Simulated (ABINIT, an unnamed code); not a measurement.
# Converging GW for NaHO (P4/nmm) in ABINIT, part 2 of 2

Wanted: a converged G0W0 gap of NaHO (P4/nmm), or an estimate of the limit.

ABINIT 10.8.3; LDA and many-body steps on it, plane waves. Known limits of the many-body steps: not at the basis limit; coarse k mesh.

So far. Step 3 (Screening, 2×2×4 mesh, 28 bands, screening to 62.6 eV): Local fields lower ε∞ by 6 %. On a Γ-centred mesh this coarse the value itself is usually too large, while a short band sum pulls it down. Step 4 (28 bands, 62.6 eV): The gap on the mesh goes from 3.19 eV to 6.55 eV, a correction of +3.36 eV.

## 6. 57 bands, 114.3 eV

This step: G0W0 on LDA, plane waves, norm-conserving pseudopotentials.

Input file run.abi:

```
acell 3*1.0 Angstrom
rprim 
  4.410346716200 0.000000000000 0.000000000000
  0.000000000000 4.410346716200 0.000000000000
  0.000000000000 0.000000000000 3.215392708200
ntypat 3
znucl 11 1 8
natom 6
typat 1 1 2 2 3 3
xred 
  0.000000000000 0.000000000000 0.000000000000
  0.500000000000 0.500000000000 0.000000000000
  0.000000000000 0.500000000000 0.535675870000
  0.500000000000 0.000000000000 0.464324130000
  0.000000000000 0.500000000000 0.235235840000
  0.500000000000 0.000000000000 0.764764160000
pp_dirpath "pseudos"
pseudos "Na.upf, H.upf, O.upf"
ecut 38
ngkpt 2 2 4
nshiftk 1
shiftk 0 0 0
kptopt 1
chksymbreak 0
istwfk *1
occopt 1
irdwfk 1
optdriver 4
nband 57
gwcalctyp 0
ecutsigx 38
symsigma 1
nkptgw 2
kptgw 
  0.5000000000 0.5000000000 0.0000000000
  0.0000000000 0.0000000000 0.0000000000
bdgw 
  15 18
  15 18
ecuteps 4.2
irdscr 1
ppmodel 1
indata_prefix "in"
outdata_prefix "out"
tmpdata_prefix "tmp"
```

Command:

```sh
$ OMP_NUM_THREADS=1 mpirun -n 4 abinit run.abi > log
```

Numbers of over 12 decimals in the logs are rounded to 6 here.

The program printed:

```text
.Version 10.8.3 of ABINIT. v10.8.2 released Aug 2026.

 Symmetries : space group P4/n m m (#129); Bravais tP (primitive tetrag.)
[... echo of the input left out ...]
== DATASET  1 ==================================================================
-   mpi_nproc: 4, omp_nthreads: 1 (-1 if OMP is not activated)

--- !DatasetInfo
iteration_state: {dtset: 1, }
dimensions: {natom: 6, nkpt: 9, mband: 57, nsppol: 1, nspinor: 1, nspden: 1, mpw: 4789, }
cutoff_energies: {ecut:  38.0, pawecutdg:  -1.0, }
electrons: {nelect:   3.20000000E+01, charge:   0.00000000E+00, occopt:   1.00000000E+00, tsmear:   1.00000000E-02, }

 SIGMA: Calculation of the GW corrections

 Based on a program developped by R.W. Godby, V. Olevano, G. Onida, and L. Reining.
 Incorporated in ABINIT by V. Olevano, G.-M. Rignanese, and M. Torrent.
.Using double precision arithmetic ; gwpc =  8

[... cell and pseudopotentials left out ...]
--------------------------------------------------------------------------------

 ==== K-mesh for the wavefunctions ====
 Number of points in the irreducible wedge :     9
[... list of points left out ...]
 Together with 16 symmetry operations and time-reversal symmetry
 yields    16 points in the full Brillouin Zone.

 ==== Q-mesh for screening function ====
 Number of points in the irreducible wedge :     9
[... list of points left out ...]
 Together with 16 symmetry operations and time-reversal symmetry
 yields    16 points in the full Brillouin Zone.

 vcoul_init : cutoff-mode = AUXILIARY_FUNCTION
 q-points for optical limit:   1
     1)      0.000010    0.000020    0.000030
 setmesh: FFT mesh size selected  =    48x   48x   36
          total number of points  =        82944

 Number of electrons calculated from density =   32.0000; Expected =   32.0000
[...]
number of omega for Sigma on real axis              0
 max omega for Sigma on real axis  [eV]           0.00
 zcut for avoiding poles [eV]                     0.10

 EPSILON^-1 parameters (SCR file):
 dimension of the eps^-1 matrix on file            161
 dimension of the eps^-1 matrix used               161
 number of plane-waves for wavefunctions          4789
 number of bands                                    57
 number of q-points in IBZ                           9
 number of frequencies                               2
 number of real frequencies                          1
 number of imag frequencies                          1

 matrix elements of self-energy operator (all in [eV])

 Perturbative Calculation

--- !SelfEnergy_ee
iteration_state: {dtset: 1, }
kpoint     : [   0.500,    0.500,    0.000, ]
spin       : 1
KS_gap     :    6.001
QP_gap     :    9.240
Delta_QP_KS:    3.239
data: !SigmaeeData |
     Band     E0 <VxcDFT>   SigX SigC(E0)      Z dSigC/dE  Sig(E)    E-E0       E
       15  -0.607 -18.975 -24.863   4.367   0.796  -0.257 -20.185  -1.210  -1.817
       16  -0.607 -18.975 -24.863   4.367   0.796  -0.257 -20.185  -1.210  -1.817
       17   5.394 -10.520  -5.329  -2.842   0.864  -0.157  -8.491   2.029   7.423
[...]
--- !SelfEnergy_ee
iteration_state: {dtset: 1, }
kpoint     : [   0.000,    0.000,    0.000, ]
spin       : 1
KS_gap     :    3.241
QP_gap     :    6.243
Delta_QP_KS:    3.002
data: !SigmaeeData |
     Band     E0 <VxcDFT>   SigX SigC(E0)      Z dSigC/dE  Sig(E)    E-E0       E
[...]
17   2.587 -10.080  -5.449  -2.600   0.870  -0.150  -8.313   1.767   4.354
       18   6.670 -10.454  -4.999  -2.929   0.862  -0.160  -8.277   2.178   8.847

== END DATASET(S) ==============================================================
================================================================================

 -outvars: echo values of variables after computation  --------
           etotal      0.0000000000E+00
            nband          57
             nkpt           9
          spgroup         129
 [... the other variables as echoed above ...]

 Calculation completed.
```

Numbers from this step:

```
G0W0 gap on the points computed              : 6.171 eV
starting gap on the mesh                     : 3.194 eV
k of the valence top                         : 0.5, 0.5, 0
k of the conduction bottom                   : 0, 0, 0
Z at the valence top                         : 0.796
Z at the conduction bottom                   : 0.87
least direct G0W0 gap on the computed points : 6.243 eV
```

Against G0W0 in ABINIT (2×2×4 mesh, 28 bands, screening to 62.6 eV, Godby-Needs plasmon pole), the gap moves by −0.382 eV.

## 7. Screening, 2×2×4 mesh, 117 bands, screening to 176.9 eV

This step: RPA screening on LDA, plane waves, norm-conserving pseudopotentials.

run.abi: that of step 6 with these lines changed.

```diff
@@ -27,17 +27,8 @@
 irdwfk 1
-optdriver 4
-nband 57
-gwcalctyp 0
-ecutsigx 38
-symsigma 1
-nkptgw 2
-kptgw 
-  0.5000000000 0.5000000000 0.0000000000
-  0.0000000000 0.0000000000 0.0000000000
-bdgw 
-  15 18
-  15 18
-ecuteps 4.2
-irdscr 1
-ppmodel 1
+optdriver 3
+nband 117
+ecuteps 6.5
+inclvkb 2
+awtr 1
+symchi 1
 indata_prefix "in"
```

The program printed:

```text
.Version 10.8.3 of ABINIT. v10.8.2 released Aug 2026.

 Symmetries : space group P4/n m m (#129); Bravais tP (primitive tetrag.)
[... echo of the input left out ...]
== DATASET  1 ==================================================================
-   mpi_nproc: 4, omp_nthreads: 1 (-1 if OMP is not activated)

--- !DatasetInfo
iteration_state: {dtset: 1, }
dimensions: {natom: 6, nkpt: 9, mband: 117, nsppol: 1, nspinor: 1, nspden: 1, mpw: 4789, }
cutoff_energies: {ecut:  38.0, pawecutdg:  -1.0, }
[...]
--------------------------------------------------------------------------------
[... chi0 elements left out ...]
 For q-point:  0.000010 0.000020 0.000030
  dielectric constant =   2.3484
  dielectric constant without local fields =   2.5916

  Average fulfillment of the sum rule on Im[epsilon] for q-point    1 :     53.58  [%]
[... wings left out ...]
  q-point number  2        q = ( 0.500000, 0.000000, 0.000000) [r.l.u.]
--------------------------------------------------------------------------------
[... chi0 elements left out ...]
  Average fulfillment of the sum rule on Im[epsilon] for q-point    2 :     60.69  [%]

 [... 7 further q-points ...]
```

Numbers from this step:

| Item | Value |
| --- | --- |
| ε∞ with local fields, on this mesh, along the program's q direction | 2.348 |
| the same without local fields | 2.592 |
| plasma frequency | 26.56 eV |
| plane waves in the screening matrix | 339 |

## 8. 117 bands, 176.9 eV

This step: G0W0 on LDA, plane waves, norm-conserving pseudopotentials.

run.abi: that of step 7 with these lines changed.

```diff
@@ -27,8 +27,17 @@
 irdwfk 1
-optdriver 3
+optdriver 4
 nband 117
+gwcalctyp 0
+ecutsigx 38
+symsigma 1
+nkptgw 2
+kptgw 
+  0.5000000000 0.5000000000 0.0000000000
+  0.0000000000 0.0000000000 0.0000000000
+bdgw 
+  15 18
+  15 18
 ecuteps 6.5
-inclvkb 2
-awtr 1
-symchi 1
+irdscr 1
+ppmodel 1
 indata_prefix "in"
```

The program printed:

```text
.Version 10.8.3 of ABINIT. v10.8.2 released Aug 2026.

 Symmetries : space group P4/n m m (#129); Bravais tP (primitive tetrag.)
[... echo of the input left out ...]
== DATASET  1 ==================================================================
-   mpi_nproc: 4, omp_nthreads: 1 (-1 if OMP is not activated)

--- !DatasetInfo
iteration_state: {dtset: 1, }
dimensions: {natom: 6, nkpt: 9, mband: 117, nsppol: 1, nspinor: 1, nspden: 1, mpw: 4789, }
cutoff_energies: {ecut:  38.0, pawecutdg:  -1.0, }
[...]
Band     E0 <VxcDFT>   SigX SigC(E0)      Z dSigC/dE  Sig(E)    E-E0       E
[...]
17   2.587 -10.080  -5.449  -2.774   0.869  -0.151  -8.467   1.614   4.201
       18   6.670 -10.454  -4.999  -3.188   0.861  -0.161  -8.502   1.952   8.622

== END DATASET(S) ==============================================================
================================================================================

 -outvars: echo values of variables after computation  --------
           etotal      0.0000000000E+00
            nband         117
             nkpt           9
          spgroup         129
 [... the other variables as echoed above ...]

 Calculation completed.
```

This step gave:

```yaml
g0w0_gap_on_the_points_computed: 6.234 eV
starting_gap_on_the_mesh: 3.194 eV
k_of_the_valence_top: 0.5, 0.5, 0
k_of_the_conduction_bottom: 0, 0, 0
least_direct_g0w0_gap_on_the_computed_points: 6.303 eV
```

Against G0W0 in ABINIT (2×2×4 mesh, 57 bands, screening to 114.3 eV, Godby-Needs plasmon pole), the gap moves by +0.063 eV.

## 9. The runs together

```csv
run,mesh,bands,screening cutoff (eV),DFT gap (eV),gap on the mesh (eV),direct (eV),ε∞ used
"28 bands, 62.6 eV",2×2×4,28,62.6,3.194,6.553,6.635,2.28
"57 bands, 114.3 eV",2×2×4,57,114.3,3.194,6.171,6.243,2.34
"117 bands, 176.9 eV",2×2×4,117,176.9,3.194,6.234,6.303,2.35
```

## 10. Results

- 28 bands, 62.6 eV: 6.553 eV
- 57 bands, 114.3 eV: 6.171 eV
- 117 bands, 176.9 eV: 6.234 eV
- known limits: not at the basis limit; coarse k mesh

What this shows: From the first rung to the last the gap moves by −0.32 eV. The gap turns back along the series, so no limit is drawn from it. In the G0W0 runs levels were corrected at 2 k points alone, so a gap called «on the mesh» is the least over those, and an edge elsewhere would be missed. The 2×2×4 mesh is coarse for this cell, which bears on the long-range parts of exchange and screening.

[Paths, hosts, dates, memory and timing lines, banners, echoed tables and standing remarks are left out of the program output.]

[Logs are printed without paths, hosts, clocks, repeated set-up lines and the standing remarks that a program may print on its own settings, such as how far it seeks lower states.]

[Runs of the session that timed out or met a known fault of the program may be left out.]

[Hosts, paths, dates, database ids (printed as entryN), source tags and the programs' standing remarks are cut or masked in the printed files.]

[G0W0 gaps are taken among the corrected bands and points alone; a level outside them can change the order at an edge.]

[Where the unnamed code stands beside ABINIT at settings called matched, ABINIT's density can come from a denser mesh and the files from another edition; pairs whose starting gaps differed by over 0.03 eV were left out, so agreement reads better than it is.]
